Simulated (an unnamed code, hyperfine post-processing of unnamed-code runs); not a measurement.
**Hyperfine shifts in NaMnCl3 from spin-polarised DFT**

Wanted: contact shifts and dipolar anisotropies of 23Na and 35Cl in paramagnetic NaMnCl3 at 330 K.

Method: DFT, PBEsol+U, plane-wave PAW, default files (PAW set soft_2), collinear spin, scalar-relativistic, in the unnamed code.

## (1) Starting point

Symmetry: R-3, No. 148, trigonal system. The conventional cell has a = 6.591 Å, b = 6.591 Å, c = 18.627 Å, α = 90.00°, β = 90.00°, γ = 120.00°. Nearest to Mn lie 6 Cl at 2.52 to 2.58 Å. Nearest to Cl lie 2 Mn at 2.52 to 2.58 Å and 2 Na at 2.73 to 2.90 Å. Nearest to Na lie 6 Cl at 2.73 to 2.90 Å. Farther neighbours and most contacts between anions are not listed.

The cell is an entry of the Crystallography Open Database; it need not be the form that is stable at ambient conditions. The atoms were relaxed beforehand at this level of theory at fixed cell, with all moments parallel.

## (2) The ferromagnetic state

With all Mn moments parallel, the spin density at each nucleus is that of the fully magnetised paramagnet. A Hubbard U holds the open shell closer to the ion than the plain functional does, which changes how much spin reaches the ligands.

File input.yaml:

```yaml
crystal:
  lattice:
    - [3.2955, 1.9026578121, 6.209]
    - [-3.2955, 1.9026578121, 6.209]
    - [0.0, -3.8053156242, 6.209]
  atoms:
    - { symbol: Mn, position: [0.6590072782, 0.6590072782, 0.6590072782], spin: 5.0 }
    - { symbol: Mn, position: [0.3409927218, 0.3409927218, 0.3409927218], spin: 5.0 }
    - { symbol: Cl, position: [0.2845916022, 0.9346579115, 0.5480059599] }
    - { symbol: Cl, position: [0.9346579115, 0.5480059599, 0.2845916022] }
    - { symbol: Cl, position: [0.5480059599, 0.2845916022, 0.9346579115] }
    - { symbol: Cl, position: [0.7154083978, 0.0653420885, 0.4519940401] }
    - { symbol: Cl, position: [0.0653420885, 0.4519940401, 0.7154083978] }
    - { symbol: Cl, position: [0.4519940401, 0.7154083978, 0.0653420885] }
    - { symbol: Na, position: [0.8551908649, 0.8551908649, 0.8551908649] }
    - { symbol: Na, position: [0.1448091351, 0.1448091351, 0.1448091351] }
magnetization:
  spin_polarized: true
kpoints:
  mp_grid: { grid: [5, 5, 5] }
scf:
  lower_state_search: "off"
  occupations: { method: fermi_dirac, width: 0.02 }
hamiltonian:
  xc: pbesol
  hubbard: [{ species: Mn, l: d, u_eff: 3.9 }]
output:
  efg:
    contact_densities: true
    quadrupole_moments_barn: { Mn: 0.33, Cl: -0.08112, Na: 0.104 }
  forces: false
  write_density: true
  write_potential: true
  elf: true
  volumetric_format: npy
```

Launch:

```sh
$ dft run input.yaml --threads 4 --pin off --max-ram 8192MiB --backend cpu --events-out ev --progress --plain --runs-dir out
```

Numbers of over 12 decimals in the logs are rounded to 6 here.

Log:

```text
[a pick of lines, long numbers rounded; other set-up, energy and force rows are left out]
Functional definition: PBEsol
Crystal: 10 atoms, lattice volume = 233.590 Å³
Basis set: ecut = 420 eV, 4497 PW (Γ)
Symmetry: 6 space group operations
Magnetic group: BNS 148.17 (UNI 1247), of the structure as read, at distance tolerance 6.2e-5 Å
k-points: 23 of 125
Functional: x = pbesol(κ = 0.804, μ = 0.123457), c = pbesol(β = 0.046)
SCF iter   1: F=—  HF=-17076.360504 eV  |F-HF|=—  |Δ(HF+E_count)|=         —  Δρ=1.19e-1 (↑5.81e-2 ↓1.19e-1)  dr2=8.56e1  dr2_m=2.37e0  M=9.445 μB ∫|m|=9.445 μB  β_m=0.30  ethr=3.10e-3  ⟨swp⟩=7.8  Hψ=11297  notcnv=0  defer=2
preconditioner: auto → Kerker (q_TF=auto, 2.327 Å⁻¹)  [metal: Δε(μ)=0.005 eV  Ē_g=10.245 eV  σ=0.020 eV  W_gap=0.06  n_scr=58 (ndim 8)  ℏωp=18.5 eV  f_vac=0.037  D(μ)=15.17/eV (n_scr^D=156)]
SCF iter   2: F=—  HF=-17067.188263 eV  |F-HF|=—  |Δ(HF+E_count)|=    9.17e0  Δρ=1.65e-2 (↑1.65e-2 ↓1.52e-2)  dr2=2.66e0  dr2_m=1.48e-2  M=10.000 μB ∫|m|=10.001 μB  β_m=0.30  ethr=3.10e-3  ⟨swp⟩=3.8  Hψ=6684  notcnv=0  defer=318
preconditioner: auto → Resta (q_TF=auto, 2.327 Å⁻¹)  ε∞=3.9  [insulator: Δε(μ)=3.466 eV  Ē_g=10.911 eV  σ=0.020 eV  W_gap=1.00  n_scr=58 (ndim 8)  ℏωp=18.5 eV  f_vac=0.033  D(μ)=0.00/eV (n_scr^D=0)  ε∞_Penn≈3.9]
SCF iter   3: F=—  HF=-17066.497908 eV  |F-HF|=—  |Δ(HF+E_count)|=   6.90e-1  Δρ=1.10e-2 (↑1.10e-2 ↓9.74e-3)  dr2=1.31e0  dr2_m=1.15e-2  M=10.000 μB ∫|m|=10.001 μB  β_m=0.30  ethr=2.96e-3  ⟨swp⟩=2.0  Hψ=3008  notcnv=0  defer=318
SCF iter   4: F=—  HF=-17066.241377 eV  |F-HF|=—  |Δ(HF+E_count)|=   2.57e-1  Δρ=7.70e-3 (↑7.70e-3 ↓6.97e-3)  dr2=6.78e-1  dr2_m=6.93e-3  M=10.000 μB ∫|m|=10.002 μB  β_m=0.65  ethr=1.46e-3  ⟨swp⟩=2.3  Hψ=3121  notcnv=0  defer=318
SCF iter   5: F=—  HF=-17066.060283 eV  |F-HF|=—  |Δ(HF+E_count)|=   1.81e-1  Δρ=1.44e-3 (↑1.41e-3 ↓1.44e-3)  dr2=3.78e-2  dr2_m=4.02e-4  M=10.000 μB ∫|m|=10.008 μB  β_m=0.78  ethr=7.54e-4  ⟨swp⟩=3.1  Hψ=4839  notcnv=0  defer=321
SCF iter   6: F=—  HF=-17066.058579 eV  |F-HF|=—  |Δ(HF+E_count)|=   1.70e-3  Δρ=1.78e-3 (↑1.78e-3 ↓8.05e-4)  dr2=1.28e-2  dr2_m=6.76e-4  M=10.000 μB ∫|m|=10.010 μB  β_m=0.71  ethr=4.20e-5  ⟨swp⟩=3.2  Hψ=5349  notcnv=0  defer=323
SCF iter   7: F=—  HF=-17066.056077 eV  |F-HF|=—  |Δ(HF+E_count)|=   2.50e-3  Δρ=4.07e-4 (↑4.07e-4 ↓2.73e-4)  dr2=1.04e-3  dr2_m=3.24e-5  M=10.000 μB ∫|m|=10.010 μB  β_m=0.79  ethr=1.43e-5  ⟨swp⟩=3.0  Hψ=5200  notcnv=0  defer=318
SCF iter   8: F=—  HF=-17066.057171 eV  |F-HF|=—  |Δ(HF+E_count)|=   1.09e-3  Δρ=1.53e-4 (↑1.53e-4 ↓1.21e-4)  dr2=2.27e-4  dr2_m=2.49e-6  M=10.000 μB ∫|m|=10.010 μB  β_m=0.89  ethr=1.15e-6  ⟨swp⟩=2.0  Hψ=3878  notcnv=0  defer=318
SCF iter   9: F=—  HF=-17066.057430 eV  |F-HF|=—  |Δ(HF+E_count)|=   2.58e-4  Δρ=4.38e-5 (↑4.38e-5 ↓2.05e-5)  dr2=9.37e-6  dr2_m=8.29e-7  M=10.000 μB ∫|m|=10.010 μB  β_m=0.95  ethr=2.52e-7  ⟨swp⟩=2.0  Hψ=3855  notcnv=0  defer=318
SCF iter  10: F=—  HF=-17066.057316 eV  |F-HF|=—  |Δ(HF+E_count)|=   1.13e-4  Δρ=9.23e-6 (↑8.29e-6 ↓9.23e-6)  dr2=9.18e-7  dr2_m=1.90e-9  M=10.000 μB ∫|m|=10.010 μB  β_m=0.96  ethr=1.04e-8  ⟨swp⟩=2.0  Hψ=4284  notcnv=0  defer=318
SCF iter  11: F=—  HF=-17066.057318 eV  |F-HF|=—  |Δ(HF+E_count)|=   1.81e-6  Δρ=4.74e-6 (↑4.74e-6 ↓2.49e-6)  dr2=1.05e-7  dr2_m=7.26e-9  M=10.000 μB ∫|m|=10.010 μB  β_m=0.98  ethr=1.02e-9  ⟨swp⟩=2.0  Hψ=4428  notcnv=0  defer=318
SCF iter  12: F=-17066.057319 eV  HF=-17066.057318 eV  |F-HF|=6.90e-9  |Δ(HF+E_count)|=   1.91e-7  Δρ=1.09e-6 (↑1.09e-6 ↓9.98e-7)  dr2=9.79e-9  dr2_m=3.14e-11  M=10.000 μB ∫|m|=10.010 μB  ethr=1.11e-10  ⟨swp⟩=11.9  Hψ=11418  notcnv=0
SCF 1 converged in 12 iterations: F = -17066.057319 eV  dr2 = 9.79e-9
SCF converged after 12 iterations
Magnetization: 10.0000 μB (50.0000 up, 40.0000 down)
Absolute magnetization: 10.0096 μB (∫|ρ↑−ρ↓|, with the PAW one-centre terms)
Per-site moments (μB) at R_I (Å): [(4.466572, 1.038710), (4.466572, 1.038710), (0.039573, 1.038710), (0.039573, 1.038710), (0.039573, 1.038710), (0.039573, 1.038710), (0.039573, 1.038710), (0.039573, 1.038710), (0.00390121, 1.127066), (0.00390121, 1.127066)]
Free energy (F): -17066.057319 eV
Fermi energy:    4.855869 eV
--- PAW observables at the nuclei: V_zz in 10²¹ V/m², potentials from the cell's mean, atoms counted from 1 ---
  atom   1  Mn V_zz =    +0.237181   η = 0.0000   by run symmetry: allowed   C_q = +1.8926 MHz
            electrostatic potential = -3022.648053 V   contact ρ = 87575.472367 e/Å³   contact ρ_s (e/Å³): all electrons -3.851705, valence +6.008835
  atom   2  Mn V_zz =    +0.237181   η = 0.0000   by run symmetry: allowed   C_q = +1.8926 MHz
            electrostatic potential = -3022.648053 V   contact ρ = 87575.472367 e/Å³   contact ρ_s (e/Å³): all electrons -3.851705, valence +6.008835
  atom   3  Cl V_zz =    -6.386345   η = 0.4117   by run symmetry: allowed   C_q = +12.5266 MHz
            electrostatic potential = -1773.262237 V   contact ρ = 24016.716599 e/Å³   contact ρ_s (e/Å³): all electrons +0.740606, valence +0.752281
  atom   4  Cl V_zz =    -6.386345   η = 0.4117   by run symmetry: allowed   C_q = +12.5266 MHz
            electrostatic potential = -1773.262237 V   contact ρ = 24016.716599 e/Å³   contact ρ_s (e/Å³): all electrons +0.740607, valence +0.752281
  atom   5  Cl V_zz =    -6.386345   η = 0.4117   by run symmetry: allowed   C_q = +12.5266 MHz
            electrostatic potential = -1773.262237 V   contact ρ = 24016.716599 e/Å³   contact ρ_s (e/Å³): all electrons +0.740606, valence +0.752281
  atom   6  Cl V_zz =    -6.386345   η = 0.4117   by run symmetry: allowed   C_q = +12.5266 MHz
            electrostatic potential = -1773.262237 V   contact ρ = 24016.716599 e/Å³   contact ρ_s (e/Å³): all electrons +0.740606, valence +0.752281
  atom   7  Cl V_zz =    -6.386345   η = 0.4117   by run symmetry: allowed   C_q = +12.5266 MHz
            electrostatic potential = -1773.262237 V   contact ρ = 24016.716599 e/Å³   contact ρ_s (e/Å³): all electrons +0.740607, valence +0.752281
  atom   8  Cl V_zz =    -6.386345   η = 0.4117   by run symmetry: allowed   C_q = +12.5266 MHz
            electrostatic potential = -1773.262237 V   contact ρ = 24016.716599 e/Å³   contact ρ_s (e/Å³): all electrons +0.740606, valence +0.752281
  atom   9  Na V_zz =    +0.032809   η = 0.0000   by run symmetry: allowed   C_q = +0.0825 MHz
            electrostatic potential = -975.984178 V   contact ρ = 5875.885910 e/Å³   contact ρ_s (e/Å³): all electrons +0.060915, valence +0.059363
  atom  10  Na V_zz =    +0.032809   η = 0.0000   by run symmetry: allowed   C_q = +0.0825 MHz
            electrostatic potential = -975.984178 V   contact ρ = 5875.885910 e/Å³   contact ρ_s (e/Å³): all electrons +0.060915, valence +0.059363
--- Band table (eV; the first three rows and the last of 46) ---
  k-point 0 ↑: bands = ["-77.3534", "-77.3532", "-46.6830", "-46.6825", "-46.2233", "-46.2229", "-46.2207", "-46.2207", "-46.2188", "-46.2188", "-18.7783", "-18.7783", "-18.7717", "-18.7676", "-18.7676", "-18.7673", "-11.3121", "-10.7041", "-10.6817", "-10.6817", "-10.6074", "-10.6074", "-1.6645", "-1.4803", "-1.4803", "-1.4573", "-1.2752", "-1.2752", "-1.2095", "-1.2095", "-0.9035", "-0.9035", "-0.3510", "-0.2949", "-0.0731", "0.3139", "0.3139", "0.7773", "0.7773", "1.1212", "1.2426", "1.7704", "1.7704", "1.9149", "1.9216", "1.9216", "2.5200", "2.5200", "2.7970", "2.7970", "6.8087", "8.8395", "9.1146", "10.3825", "10.3825", "10.5712", "10.7374", "10.7374", "11.5575", "11.5774"]
  k-point 1 ↑: bands = ["-77.3534", "-77.3533", "-46.6830", "-46.6825", "-46.2232", "-46.2229", "-46.2208", "-46.2206", "-46.2190", "-46.2188", "-18.7788", "-18.7779", "-18.7711", "-18.7693", "-18.7673", "-18.7665", "-11.2558", "-10.7493", "-10.6903", "-10.6782", "-10.6200", "-10.6129", "-1.6095", "-1.5824", "-1.5075", "-1.4532", "-1.3065", "-1.2541", "-1.1724", "-1.1270", "-0.9085", "-0.8231", "-0.3389", "-0.2919", "-0.0766", "0.2272", "0.4369", "0.7160", "0.9399", "1.2034", "1.3396", "1.6102", "1.6948", "1.7381", "1.8994", "1.9169", "2.4434", "2.4844", "2.7382", "2.7865", "7.3013", "8.7121", "9.5177", "9.9217", "10.1089", "10.3051", "11.0060", "11.2367", "11.4012", "11.6335"]
  k-point 2 ↑: bands = ["-77.3534", "-77.3533", "-46.6829", "-46.6826", "-46.2232", "-46.2230", "-46.2208", "-46.2203", "-46.2193", "-46.2187", "-18.7796", "-18.7770", "-18.7712", "-18.7699", "-18.7671", "-18.7662", "-11.1160", "-10.8849", "-10.6953", "-10.6606", "-10.6395", "-10.6300", "-1.6184", "-1.5854", "-1.5323", "-1.4531", "-1.3804", "-1.2759", "-1.1052", "-0.8908", "-0.8258", "-0.7004", "-0.4768", "-0.3100", "-0.2084", "0.3607", "0.5114", "0.7402", "1.0045", "1.2114", "1.3491", "1.4935", "1.5582", "1.6389", "1.8777", "1.9280", "2.3884", "2.4413", "2.6485", "2.7445", "8.2488", "8.5123", "9.4801", "9.4963", "10.1441", "10.4838", "11.0262", "11.1430", "11.2483", "11.6290"]
  k-point 22 ↓: bands = ["-72.3879", "-72.3878", "-46.6812", "-46.6807", "-41.3394", "-41.3388", "-41.3381", "-41.3378", "-41.3355", "-41.3352", "-18.7764", "-18.7755", "-18.7693", "-18.7671", "-18.7649", "-18.7643", "-11.0524", "-10.7547", "-10.6468", "-10.6088", "-10.4583", "-10.4506", "-0.8556", "-0.2852", "-0.1590", "-0.0298", "0.0939", "0.2776", "0.5311", "0.6686", "0.8472", "0.9437", "1.1811", "1.2731", "1.3392", "1.5169", "1.5993", "1.7443", "1.7643", "1.7999", "7.4199", "7.4618", "7.5510", "7.6313", "7.6457", "7.6803", "7.8688", "7.9447", "7.9912", "8.0309", "9.2499", "9.4956", "9.9007", "10.5190", "10.7901", "11.0594", "11.4333", "11.6761", "11.8526", "12.0157"]
Occupation matrices written to <dir>
```

Wall time 16 s (4 threads of Arm Neoverse V1, shared host); peak memory 1.1 GiB.

The cell holds 10.00 μB on 2 Mn, so S = 2.50. The contact field is B = (2μ₀/3) μB ρ_s, 7.769 T for 1 e/Å³, and A_iso = γB/(2πS) sums over all ions. The valence part leaves out the polarisation of the shells that the files keep in the core (H has none; for Li and Na most or all inner electrons count as valence):

| site | atom | atoms in cell | links to Mn | field (T) | valence part (T) | A_iso (MHz) |
| --- | --- | --- | --- | --- | --- | --- |
| Na | 9 | 2 | 10 Mn through links of 84° (3), 122 to 127° (6) and 140° (3) | 0.473 | 0.461 | 2.13 |
| Cl | 3 | 6 | bonded to 2 Mn at 2.52 to 2.58 Å | 5.75 | 5.84 | 9.61 |

Spin density in the ac plane of the conventional cell at fractional y = 0.012, with atoms of Mn and Cl and Na within 0.2 Å of it.

Values in e/Å³, 13 rows by 16 columns, each cell a mean:
```
0.0 0.0 0.0 0.0 0.0 0.0 0.0 0.0 0.0 0.0 0.0 0.0 0.0 0.0 0.0 0.0
0.0 0.0 0.0 0.0 0.0 0.0 0.0 0.0 0.0 0.0 0.0 0.0 0.0 0.0 0.0 0.0
0.0 0.0 0.0 0.0 0.0 0.0 0.0 0.0 0.0 0.0 0.0 0.0 0.0 0.0 0.0 0.0
0.2 0.1 0.0 0.0 0.0 0.0 0.0 0.0 0.0 0.0 0.0 0.0 0.0 0.0 0.1 0.2
3.9 1.4 0.2 0.0 0.0 0.0 0.0 0.0 0.0 0.0 0.0 0.0 0.0 0.1 0.5 2.4
0.0 0.0 0.0 0.0 0.0 0.0 0.0 0.0 0.0 0.0 0.0 0.0 0.0 0.0 0.0 0.0
0.0 0.0 0.0 0.0 0.0 0.0 0.0 0.0 0.0 0.0 0.0 0.0 0.0 0.0 0.0 0.0
0.1 0.0 0.0 0.0 0.0 0.0 0.0 0.0 0.0 0.0 0.0 0.0 0.0 0.0 0.0 0.1
3.9 1.4 0.2 0.0 0.0 0.0 0.0 0.0 0.0 0.0 0.0 0.0 0.0 0.1 0.5 2.5
0.1 0.1 0.0 0.0 0.0 0.0 0.0 0.0 0.0 0.0 0.0 0.0 0.0 0.0 0.0 0.1
0.0 0.0 0.0 0.0 0.0 0.0 0.0 0.0 0.0 0.0 0.0 0.0 0.0 0.0 0.0 0.0
0.0 0.0 0.0 0.0 0.0 0.0 0.0 0.0 0.0 0.0 0.0 0.0 0.0 0.0 0.0 0.0
0.0 0.0 0.0 0.0 0.0 0.0 0.0 0.0 0.0 0.0 0.0 0.0 0.0 0.0 0.0 0.0
```
Columns run along a (6.6 Å), rows up along c (18.6 Å), edges of the conventional cell, whose origin can differ from the input's. Atoms in or near the plane, at fractional coordinates: Mn at (0.00, 0.66), Mn at (0.00, 0.34), Cl at (0.70, 0.59), Cl at (0.63, 0.92), Cl at (0.32, 0.74), Cl at (0.37, 0.08), Na at (0.00, 0.86), Na at (0.00, 0.14).

## (3) Spin flips

Above the ordering point the moments are not free: their couplings set the Weiss constant, which scales every shift. Reversing one ion measures these couplings, and shows at once how much of each shift that ion sends.

Changes to input.yaml since step 2:

```diff
@@ -6,4 +6,4 @@
   atoms:
-    - { symbol: Mn, position: [0.6590072782, 0.6590072782, 0.6590072782], spin: 5.0 }
-    - { symbol: Mn, position: [0.3409927218, 0.3409927218, 0.3409927218], spin: 5.0 }
+    - { symbol: Mn, position: [0.6590072782, 0.6590072782, 0.6590072782], spin: -4.5 }
+    - { symbol: Mn, position: [0.3409927218, 0.3409927218, 0.3409927218], spin: 4.5 }
     - { symbol: Cl, position: [0.2845916022, 0.9346579115, 0.5480059599] }
@@ -31,5 +31 @@
   forces: false
-  write_density: true
-  write_potential: true
-  elf: true
-  volumetric_format: npy
```

Log:

```text
[a pick of lines, long numbers rounded; other set-up, energy and force rows are left out]
[...]
atom   1  Mn V_zz =    +0.244794   η = 0.0000   by run symmetry: allowed   C_q = +1.9533 MHz
[...]
atom   2  Mn V_zz =    +0.244795   η = 0.0000   by run symmetry: allowed   C_q = +1.9533 MHz
[...]
atom   3  Cl V_zz =    -6.375130   η = 0.4137   by run symmetry: allowed   C_q = +12.5046 MHz
[...]
atom   4  Cl V_zz =    -6.375130   η = 0.4137   by run symmetry: allowed   C_q = +12.5046 MHz
[...]
atom   5  Cl V_zz =    -6.375130   η = 0.4137   by run symmetry: allowed   C_q = +12.5046 MHz
[...]
atom   6  Cl V_zz =    -6.375130   η = 0.4137   by run symmetry: allowed   C_q = +12.5046 MHz
[...]
atom   7  Cl V_zz =    -6.375130   η = 0.4137   by run symmetry: allowed   C_q = +12.5046 MHz
[...]
atom   8  Cl V_zz =    -6.375130   η = 0.4137   by run symmetry: allowed   C_q = +12.5046 MHz
[...]
atom   9  Na V_zz =    +0.033003   η = 0.0000   by run symmetry: allowed   C_q = +0.0830 MHz
[...]
atom  10  Na V_zz =    +0.033003   η = 0.0000   by run symmetry: allowed   C_q = +0.0830 MHz
[...]
Occupation matrices written to <dir>
```

Elapsed: 20 s, on 4 threads; peak memory 1 GiB.

The parallel state has -17066.0573 eV at zero smearing. Each flip reverses one ion with all its periodic images. It gives an energy and, by half the change of the contact field, the share of that set of ions in each shift at 330 K (ppm; atoms of one site can get unlike shares):

| atom reversed | energy (eV) | change (meV) | Na | Cl |
| --- | --- | --- | --- | --- |
| Mn1 | -17066.0529 | 4.5 | 696 / 1550 | 13400 / 13900 |

In mean-field theory Θ = ΔE (S + 1) / (6 S k_B): Θ = 12 K. Couplings between an ion and its own images are missing, but in this cell they lie beyond the nearest magnetic neighbours. Θ = 0 is used for the shifts.

## (4) The ladder of functionals

Spin transfer to the ligands hangs on how far the functional delocalises the open shell, so other levels show how much the fields depend on it.

Contact fields (T) with all moments parallel; times on 4 threads of Arm Neoverse V1, shared host. HSE06 ran on a 3×3×3 mesh, against 5×5×5 for the first row. Each level takes the cutoff that its files ask for.

| level | moment (μB) | time | Na | Cl |
| --- | --- | --- | --- | --- |
| PBEsol +U Mn 3.9 eV | 10.00 | 16 s | 0.473 | 5.75 |
| r2SCAN +U Mn 1 eV | 10.00 | 33 s | 0.495 | 7.60 |
| PBEsol +U Mn 3 eV | 10.00 | 14 s | 0.513 | 6.05 |
| HSE06 | 10.00 | 63 s | 0.412 | 6.51 |

## (5) Shifts at temperature

The shift is δ = B · g μB (S + 1) / (3 k_B (T − Θ)) with g = 2; at 330 K and Θ = 0 K one tesla gives 4749 ppm. The anisotropy is a sum over point dipoles on the Mn ions, scaled alike; on atoms bound to Mn, spin in their own p shell adds an anisotropy that this leaves out.

| site | nucleus | δ_iso (ppm) | with the calculated Θ | reduced anisotropy (ppm) | asymmetry |
| --- | --- | --- | --- | --- | --- |
| Na | 23Na | 2250 | 2330 | 910 | 0.00 |
| Cl | 35Cl | 27300 | 28400 | -2560 | 0.48 |

The reduced anisotropy is δ_zz − δ_iso, with zz the principal value farthest from δ_iso. The Weiss constant adds its own doubt: exchange couplings from semilocal functionals with a U can miss even their sign, and a Θ lower by 100 K would lower every shift by 23 %.

23Na MAS at 11.7 T (131.8 MHz), 30 kHz, 330 K; contact and dipolar shift alone, no orbital or quadrupolar part; lines under 1.5 % of the strongest are left out. Lines of the NMR spectrum (strongest = 100):

| position (ppm) | label | intensity |
| --- | --- | --- |
| 1565.2 | Na -3 | 6.5 |
| 1792.7 | Na -2 | 45 |
| 2020.3 | Na -1 | 100 |
| 2247.8 | Na centre | 47 |
| 2475.3 | Na +1 | 19 |
| 2702.9 | Na +2 | 46 |
| 2930.4 | Na +3 | 19 |
| 3158.0 | Na +4 | 8.4 |
| 3385.5 | Na +5 | 2.0 |

## (6) Outcome

| Quantity | Value |
| --- | --- |
| spin of Mn | 2.50 |
| Weiss constant, mean field (rough, not used) | 12 K |
| 23Na contact shift at 330 K, Θ = 0 K | 2250 ppm |
| 35Cl contact shift at 330 K, Θ = 0 K | 27300 ppm |

**Reading.** At 330 K the Mn moments shift 23Na on Na by 2250 ppm and 35Cl on Cl by 27300 ppm, scaled with a pure Curie law. No measured Weiss constant is at hand, and the one from single flips is too rough to scale with, so the shifts are given for a pure Curie law; each 30 K of Θ would move them by about 9 %. The calculated Θ of 12 K would multiply them by 1.04. Over the levels shown that keep the moment, the field at Na runs from 0.412 T (HSE06) to 0.513 T (PBEsol +U Mn 3 eV). 2 further runs of this session (trial settings, or flips that did not finish) are not shown. All this holds only well above the ordering temperature and the strongest exchange, neither of which is computed. The orbital (chemical) shift and the pseudocontact shift from g anisotropy are not included. For anions bound to the magnetic ion the point-dipole anisotropy lacks the spin in their own p orbitals, and their lines are broad and relax fast. The dipole sum is for a spherical crystallite; bulk susceptibility, which broadens real lines, and quadrupolar couplings are left out.

[Logs are printed without paths, hosts, clocks, repeated set-up lines and the standing remarks that a program may print on its own settings, such as how far it seeks lower states.]

[Hosts, paths, dates, database ids (printed as entryN), source tags and the programs' standing remarks are cut or masked in the printed files.]
